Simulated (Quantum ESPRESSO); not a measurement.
# The valence band of MgSe as photoemission sees it, part 8 of 18

Wanted: projected DOS of MgSe, weighted into photoemission and X-ray emission spectra, at several levels of theory.

Quantum ESPRESSO 7.5; DFT, PBEsol, plane waves, ultrasoft GBRV pseudopotentials, scalar-relativistic (the session's first sound run).

So far. Step 5 (The base run: bands): The path shows an indirect gap of 1.77 eV (valence top at Γ, conduction bottom at X). The least direct gap is 2.50 eV. Step 6 (With spin–orbit coupling: self-consistent run): The run ends at a pressure of 0.06 GPa.

The database entry behind the starting cell differs from later determinations by our own check (0.1 to 0.3 % short, probably kX units), so it need not match the best structure at ambient conditions.

### 9. With spin–orbit coupling: bands

Level of this step: DFT, PBEsol, plane waves, norm-conserving PseudoDojo pseudopotentials, with spin-orbit coupling (Quantum ESPRESSO).

The bands are solved at chosen points on the fixed potential.

The input, bands.in:

```
&control
  calculation = 'bands'
  prefix = 'pes'
  outdir = './tmp'
  pseudo_dir = './pp'
  verbosity = 'high'
/
&system
  ibrav = 0
  nat = 2
  ntyp = 2
  ecutwfc = 86.0
  ecutrho = 344.0
  occupations = 'smearing'
  nbnd = 42
  smearing = 'fd'
  degauss = 0.00147
  noncolin = .true.
  lspinorb = .true.
/
&electrons
  conv_thr = 1.2e-08
  mixing_beta = 0.5
  electron_maxstep = 120
  diago_full_acc = .true.
/
ATOMIC_SPECIES
Se 78.9710 Se.upf
Mg 24.3050 Mg.upf
CELL_PARAMETERS angstrom
 0.000000000 2.725500000 2.725500000
 2.725500000 0.000000000 2.725500000
 2.725500000 2.725500000 0.000000000
ATOMIC_POSITIONS crystal
Se 0.500000000 0.500000000 0.500000000
Mg 0.000000000 0.000000000 0.000000000
K_POINTS crystal
92
 0.00000000 0.00000000 0.00000000 1
 0.03333333 0.00000000 0.03333333 1
 0.06666667 0.00000000 0.06666667 1
 0.10000000 0.00000000 0.10000000 1
 0.13333333 0.00000000 0.13333333 1
 0.16666667 0.00000000 0.16666667 1
 ! [... 84 more points ...]
 0.50000000 0.01666667 0.51666667 1
 0.50000000 0.00000000 0.50000000 1
```

Started as:

```bash
> OMP_NUM_THREADS=1 mpirun -n 4 pw.x -nk 4 -in bands.in > bands.out
```

What it wrote:

```text
[banner, memory and clock lines left out]
Program PWSCF v.7.5 starts

          URL

     Atomic positions and unit cell read from directory:
     ./tmp/pes.save/

     Message from routine setup:
     using ibrav=0 with symmetry is DISCOURAGED, use correct ibrav instead

     G-vector sticks info

     bravais-lattice index     =            0
     lattice parameter (alat)  =       7.2838  a.u.
     unit-cell volume          =     273.2531 (a.u.)^3
     number of atoms/cell      =            2
     number of atomic types    =            2
     number of electrons       =        26.00
     number of Kohn-Sham states=           42
     kinetic-energy cutoff     =      86.0000  Ry
     charge density cutoff     =     344.0000  Ry
     Exchange-correlation= PBESOL
                           (   1   4  10   8   0   0   0)
     Non magnetic calculation with spin-orbit

     celldm(1)=   7.283834  celldm(2)=   0.000000  celldm(3)=   0.000000
     celldm(4)=   0.000000  celldm(5)=   0.000000  celldm(6)=   0.000000

     crystal axes: (cart. coord. in units of alat)
               a(1) = (   0.000000   0.707107   0.707107 )
               a(2) = (   0.707107   0.000000   0.707107 )
               a(3) = (   0.707107   0.707107   0.000000 )

     reciprocal axes: (cart. coord. in units 2 pi/alat)
               b(1) = ( -0.707107  0.707107  0.707107 )
               b(2) = (  0.707107 -0.707107  0.707107 )
               b(3) = (  0.707107  0.707107 -0.707107 )

     PseudoPot. # 1 for Se read from file:
     ./pp/Se.upf
     Pseudo is Norm-conserving + core correction, Zval = 16.0
     Generated using ONCVPSP code by D. R. Hamann
     Using radial grid of 1214 points, 10 beta functions with:
                l(1) =   0
                l(2) =   0
                l(3) =   1
                l(4) =   1
                l(5) =   1
                l(6) =   1
                l(7) =   2
                l(8) =   2
                l(9) =   2
               l(10) =   2

     PseudoPot. # 2 for Mg read from file:
     ./pp/Mg.upf
     Pseudo is Norm-conserving, Zval = 10.0
     Generated using ONCVPSP code by D. R. Hamann
     Using radial grid of 1510 points,  6 beta functions with:
                l(1) =   0
                l(2) =   0
                l(3) =   1
                l(4) =   1
                l(5) =   1
                l(6) =   1

     atomic species   valence    mass     pseudopotential
     Se               16.00    78.97100     Se( 1.00)
     Mg               10.00    24.30500     Mg( 1.00)

     48 Sym. Ops., with inversion, found

                                    s                        frac. trans.

      isym =  1     identity

 cryst.   s( 1) = (     1          0          0      )
                  (     0          1          0      )
                  (     0          0          1      )

 cart.    s( 1) = (  1.0000000 -0.0000000  0.0000000 )
                  ( -0.0000000  1.0000000  0.0000000 )
                  ( -0.0000000  0.0000000  1.0000000 )

      isym =  2     180 deg rotation - cart. axis [0,0,1]

 cryst.   s( 2) = (     0          1         -1      )
                  (     1          0         -1      )
                  (     0          0         -1      )

 cart.    s( 2) = ( -1.0000000  0.0000000  0.0000000 )
                  (  0.0000000 -1.0000000  0.0000000 )
                  (  0.0000000 -0.0000000  1.0000000 )

      isym =  3     180 deg rotation - cart. axis [0,1,0]

 cryst.   s( 3) = (     0         -1          1      )
                  (     0         -1          0      )
                  (     1         -1          0      )

 cart.    s( 3) = ( -1.0000000 -0.0000000 -0.0000000 )
                  (  0.0000000  1.0000000 -0.0000000 )
                  (  0.0000000  0.0000000 -1.0000000 )

      isym =  4     180 deg rotation - cart. axis [1,0,0]

 cryst.   s( 4) = (    -1          0          0      )
                  (    -1          0          1      )
                  (    -1          1          0      )

 cart.    s( 4) = (  1.0000000  0.0000000 -0.0000000 )
                  ( -0.0000000 -1.0000000 -0.0000000 )
                  ( -0.0000000 -0.0000000 -1.0000000 )

      isym =  5     180 deg rotation - cart. axis [1,1,0]

 cryst.   s( 5) = (    -1          0          1      )
[...]
cart.    s( 5) = ( -0.0000000  1.0000000 -0.0000000 )
[...]
isym =  6     180 deg rotation - cart. axis [1,-1,0]

 cryst.   s( 6) = (     0         -1          0      )
[...]
cart.    s( 6) = (  0.0000000 -1.0000000 -0.0000000 )
[...]
isym =  7      90 deg rotation - cart. axis [0,0,-1]

 cryst.   s( 7) = (     0          1          0      )
[...]
cart.    s( 7) = (  0.0000000  1.0000000  0.0000000 )
[...]
isym =  8      90 deg rotation - cart. axis [0,0,1]

 cryst.   s( 8) = (     1          0         -1      )
[...]
cart.    s( 8) = ( -0.0000000 -1.0000000  0.0000000 )
[...]
isym =  9     180 deg rotation - cart. axis [1,0,1]

 cryst.   s( 9) = (    -1          1          0      )
[...]
cart.    s( 9) = (  0.0000000  0.0000000  1.0000000 )
[...]
isym = 10     180 deg rotation - cart. axis [-1,0,1]

 cryst.   s(10) = (     0          0         -1      )
[...]
cart.    s(10) = ( -0.0000000  0.0000000 -1.0000000 )
[...]
isym = 11      90 deg rotation - cart. axis [0,1,0]

 cryst.   s(11) = (     0          0          1      )
[...]
cart.    s(11) = ( -0.0000000 -0.0000000  1.0000000 )
[...]
isym = 12      90 deg rotation - cart. axis [0,-1,0]

 cryst.   s(12) = (     1         -1          0      )
[...]
cart.    s(12) = (  0.0000000 -0.0000000 -1.0000000 )
[...]
isym = 13     180 deg rotation - cart. axis [0,1,1]

 cryst.   s(13) = (     1          0          0      )
[...]
cart.    s(13) = ( -1.0000000  0.0000000 -0.0000000 )
[...]
isym = 14     180 deg rotation - cart. axis [0,1,-1]

 cryst.   s(14) = (    -1          0          0      )
[...]
cart.    s(14) = ( -1.0000000 -0.0000000  0.0000000 )
[...]
isym = 15      90 deg rotation - cart. axis [-1,0,0]

 cryst.   s(15) = (     0         -1          1      )
[...]
cart.    s(15) = (  1.0000000 -0.0000000 -0.0000000 )
[...]
isym = 16      90 deg rotation - cart. axis [1,0,0]

[...]
Dynamical RAM for                 wfc:       4.72 MB

     Dynamical RAM for     wfc (w. buffer):       4.72 MB

     Dynamical RAM for           str. fact:       0.90 MB

     Dynamical RAM for           local pot:       0.00 MB

     Dynamical RAM for          nlocal pot:       2.70 MB

     Dynamical RAM for                qrad:       7.80 MB

     Dynamical RAM for          rho,v,vnew:      13.76 MB

     Dynamical RAM for           G-vectors:       1.92 MB

     Dynamical RAM for          h,s,v(r/c):       0.32 MB

     Dynamical RAM for          <psi|beta>:       0.06 MB

     Dynamical RAM for                 psi:       9.43 MB

     Dynamical RAM for                hpsi:       9.43 MB

     Dynamical RAM for      wfcinit/wfcrot:       7.12 MB

     The potential is recalculated from file :
     ./tmp/pes.save/charge-density

     Starting wfcs are   28 randomized atomic wfcs +   14 random wfcs

     Band Structure Calculation
     Davidson diagonalization with overlap

     Computing kpt #:     1  of    23 on this pool

     Computing kpt #:     2  of    23 on this pool

     Computing kpt #:     3  of    23 on this pool

     Computing kpt #:     4  of    23 on this pool

     Computing kpt #:     5  of    23 on this pool

     Computing kpt #:     6  of    23 on this pool

     Computing kpt #:     7  of    23 on this pool

     Computing kpt #:     8  of    23 on this pool

     Computing kpt #:     9  of    23 on this pool

     Computing kpt #:    10  of    23 on this pool

     Computing kpt #:    11  of    23 on this pool

     Computing kpt #:    12  of    23 on this pool

     Computing kpt #:    13  of    23 on this pool

     Computing kpt #:    14  of    23 on this pool

     Computing kpt #:    15  of    23 on this pool

     Computing kpt #:    16  of    23 on this pool

     Computing kpt #:    17  of    23 on this pool

     Computing kpt #:    18  of    23 on this pool

     Computing kpt #:    19  of    23 on this pool

     Computing kpt #:    20  of    23 on this pool

     Computing kpt #:    21  of    23 on this pool

     Computing kpt #:    22  of    23 on this pool

     Computing kpt #:    23  of    23 on this pool

     ethr =  4.62E-11,  avg # of iterations = 34.7

     End of band structure calculation

          k = 0.0000 0.0000 0.0000 (  3695 PWs)   bands (ev):

   -67.0245 -67.0245 -38.8429 -38.8429 -38.8429 -38.8429 -37.9505 -37.9505
   -37.9505 -37.9505 -37.9456 -37.9456 -34.1583 -34.1583 -33.8704 -33.8704
   -33.8704 -33.8704  -4.9865  -4.9865   7.6957   7.6957   8.1239   8.1239
     8.1239   8.1239  10.4815  10.4815  15.3581  15.3581  15.3581  15.3581
    15.3691  15.3691  18.0055  18.0055  18.0055  18.0055  18.7961  18.7961
    19.1283  19.1283

          k = 0.0000 0.0471-0.0000 (  3699 PWs)   bands (ev):

   -67.0245 -67.0245 -38.8429 -38.8429 -38.8429 -38.8429 -37.9505 -37.9505
   -37.9505 -37.9505 -37.9456 -37.9456 -34.1584 -34.1584 -33.8704 -33.8704
   -33.8704 -33.8704  -4.9735  -4.9735   7.6332   7.6332   8.0252   8.0252
     8.0943   8.0943  10.6327  10.6327  15.2576  15.2576  15.4097  15.4097
    15.4200  15.4200  17.5655  17.5655  18.0244  18.0244  18.9444  18.9444
    19.1890  19.1890

          k = 0.0000 0.0943-0.0000 (  3707 PWs)   bands (ev):

   -67.0244 -67.0244 -38.8429 -38.8429 -38.8429 -38.8429 -37.9505 -37.9505
   -37.9505 -37.9505 -37.9456 -37.9456 -34.1584 -34.1584 -33.8704 -33.8704
   -33.8704 -33.8704  -4.9349  -4.9349   7.4158   7.4158   7.8340   7.8340
     8.0092   8.0092  11.0114  11.0114  14.9891  14.9891  15.5604  15.5604
    15.5784  15.5784  16.8228  16.8228  18.0810  18.0810  19.3001  19.3001
    19.3460  19.3460

          k =-0.0000 0.1414 0.0000 (  3683 PWs)   bands (ev):

   -67.0244 -67.0244 -38.8429 -38.8429 -38.8429 -38.8429 -37.9505 -37.9505
[...]
19.5335  19.5335

          k =-0.0000 0.1886 0.0000 (  3683 PWs)   bands (ev):

[...]
19.7941  19.7941

          k = 0.0000 0.2357-0.0000 (  3667 PWs)   bands (ev):

[...]
20.1395  20.1395

          k =-0.0000 0.2828 0.0000 (  3651 PWs)   bands (ev):

[...]
20.5753  20.5753

          k =-0.0000 0.3300 0.0000 (  3655 PWs)   bands (ev):

[...]
21.1048  21.1048

          k = 0.0000 0.3771-0.0000 (  3647 PWs)   bands (ev):

[...]
21.7285  21.7285

          k = 0.0000 0.4243-0.0000 (  3663 PWs)   bands (ev):

[...]
22.4423  22.4423

          k = 0.0000 0.4714-0.0000 (  3663 PWs)   bands (ev):

[...]
23.2390  23.2390

          k =-0.0000 0.5185 0.0000 (  3679 PWs)   bands (ev):

[...]
24.1061  24.1061

          k =-0.0000 0.5657 0.0000 (  3680 PWs)   bands (ev):

[...]
24.9008  24.9008

          k =-0.0000 0.6128 0.0000 (  3664 PWs)   bands (ev):

[...]
24.4579  24.4579

          k = 0.0000 0.6600-0.0000 (  3672 PWs)   bands (ev):

[...]
24.1153  24.1153

          k = 0.0000 0.7071 0.0000 (  3692 PWs)   bands (ev):

[...]
23.9908  23.9908

          k = 0.0118 0.7071 0.0118 (  3692 PWs)   bands (ev):

[...]
k = 0.0236 0.7071 0.0236 (  3688 PWs)   bands (ev):

[...]
k = 0.0354 0.7071 0.0354 (  3680 PWs)   bands (ev):

[...]
k = 0.0471 0.7071 0.0471 (  3676 PWs)   bands (ev):

[...]
k = 0.0589 0.7071 0.0589 (  3670 PWs)   bands (ev):

[...]
k = 0.0707 0.7071 0.0707 (  3670 PWs)   bands (ev):

[...]
k = 0.0825 0.7071 0.0825 (  3670 PWs)   bands (ev):

[...]
k = 0.0943 0.7071 0.0943 (  3688 PWs)   bands (ev):

[...]
k = 0.1061 0.7071 0.1061 (  3686 PWs)   bands (ev):

[...]
k = 0.1179 0.7071 0.1179 (  3686 PWs)   bands (ev):

[...]
k = 0.1296 0.7071 0.1296 (  3684 PWs)   bands (ev):

[...]
k = 0.1414 0.7071 0.1414 (  3684 PWs)   bands (ev):

[...]
k = 0.1532 0.7071 0.1532 (  3688 PWs)   bands (ev):

[...]
k = 0.1650 0.7071 0.1650 (  3684 PWs)   bands (ev):

[...]
k = 0.1768 0.7071 0.1768 (  3703 PWs)   bands (ev):

[...]
k = 0.5303 0.5303 0.0000 (  3703 PWs)   bands (ev):

[...]
k = 0.4950 0.4950 0.0000 (  3679 PWs)   bands (ev):

[...]
24.7729  24.7729

          k = 0.4596 0.4596-0.0000 (  3691 PWs)   bands (ev):

[...]
24.3151  24.3151

          k = 0.4243 0.4243-0.0000 (  3689 PWs)   bands (ev):

[...]
23.8163  23.8163

          k = 0.3889 0.3889 0.0000 (  3681 PWs)   bands (ev):

[...]
23.3317  23.3317

          k = 0.3536 0.3536 0.0000 (  3669 PWs)   bands (ev):

[...]
22.9006  22.9006

          k = 0.3182 0.3182 0.0000 (  3679 PWs)   bands (ev):

[...]
22.3358  22.3358

          k = 0.2828 0.2828 0.0000 (  3693 PWs)   bands (ev):

[...]
21.7356  21.7356

          k = 0.2475 0.2475 0.0000 (  3687 PWs)   bands (ev):

   -67.0244 -67.0244 -38.8429 -38.8429 -38.8427 -38.8427 -37.9506 -37.9506
   -37.9504 -37.9504 -37.9454 -37.9454 -34.1591 -34.1591 -33.8717 -33.8717
   -33.8707 -33.8707  -4.3600  -4.3600   4.8834   4.8834   6.5594   6.5594
     7.7660   7.7660  13.1266  13.1266  14.5213  14.5213  14.7426  14.7426
    15.0219  15.0219  16.5607  16.5607  19.7840  19.7840  20.1423  20.1423
    21.3029  21.3029

          k = 0.2121 0.2121-0.0000 (  3677 PWs)   bands (ev):

   -67.0244 -67.0244 -38.8429 -38.8429 -38.8428 -38.8428 -37.9506 -37.9506
   -37.9504 -37.9504 -37.9455 -37.9455 -34.1590 -34.1590 -33.8715 -33.8715
   -33.8706 -33.8706  -4.5079  -4.5079   5.3058   5.3058   6.8893   6.8893
[... further rows ...]
```

Elapsed: 77 s, on 4 MPI ranks of Arm Neoverse V2, shared host; 5.1 min of CPU time.

Numbers from this step:

| Quantity | Value |
| --- | --- |
| gap on the path | 1.632 eV |
| least direct gap on the path | 2.358 eV |

Electronic bands along the path, in eV, zero at the valence-band maximum; v1 is the highest filled band, c1 the lowest empty one:

| point | v4 | v3 | v2 | v1 | c1 | c2 | c3 | c4 |
| --- | --- | --- | --- | --- | --- | --- | --- | --- |
| Γ | 0.00 | 0.00 | 0.00 | 0.00 | 2.36 | 2.36 | 7.23 | 7.23 |
| 0.47 of the way | -1.21 | -1.21 | -0.98 | -0.98 | 4.10 | 4.10 | 5.04 | 5.04 |
| X | -2.04 | -2.04 | -1.83 | -1.83 | 1.63 | 1.63 | 3.73 | 3.73 |
| 0.53 of the way | -2.62 | -2.62 | -1.82 | -1.82 | 2.17 | 2.17 | 4.46 | 4.46 |
| U | -3.50 | -3.50 | -1.58 | -1.58 | 2.86 | 2.86 | 6.08 | 6.08 |
| jump to K | -3.50 | -3.50 | -1.58 | -1.58 | 2.86 | 2.86 | 6.08 | 6.08 |
| 0.53 of the way | -1.56 | -1.56 | -0.36 | -0.36 | 5.00 | 5.00 | 6.40 | 6.40 |
| Γ | 0.00 | 0.00 | 0.00 | 0.00 | 2.36 | 2.36 | 7.23 | 7.23 |
| 0.53 of the way | -0.62 | -0.62 | -0.36 | -0.36 | 3.88 | 3.88 | 6.78 | 6.78 |
| L | -0.86 | -0.86 | -0.59 | -0.59 | 3.57 | 3.57 | 5.92 | 5.92 |
| 0.47 of the way | -2.27 | -2.27 | -1.27 | -1.27 | 4.64 | 4.64 | 5.08 | 5.08 |
| W | -3.42 | -3.42 | -2.70 | -2.70 | 4.39 | 4.39 | 6.79 | 6.79 |
| 0.47 of the way | -2.62 | -2.62 | -2.38 | -2.38 | 2.88 | 2.88 | 4.98 | 4.98 |
| X | -2.04 | -2.04 | -1.83 | -1.83 | 1.63 | 1.63 | 3.73 | 3.73 |

Side by side:

| quantity | this run | base run | difference |
| --- | --- | --- | --- |
| gap on the path (eV) | 1.6322 | 1.7668 | -0.135 |
| least direct gap on the path (eV) | 2.3576 | 2.4981 | -0.140 |

One result that differs is the gap on the path, 1.63 eV against 1.77 eV.

(Part 8 of 18 ends here.)

[Logs are printed without paths, hosts, clocks, repeated set-up lines and the standing remarks that a program may print on its own settings, such as how far it seeks lower states.]

[Hosts, paths, dates, database ids (printed as entryN), source tags and the programs' standing remarks are cut or masked in the printed files.]

[Maps of the electrostatic potential energy from the unnamed code leave out the sawtooth potential of an applied field or a dipole correction, so their vacuum need not be flat; work functions include it.]

[Peak lists hold at most the 14 tallest peaks of each spectrum; further lines can be left out.]
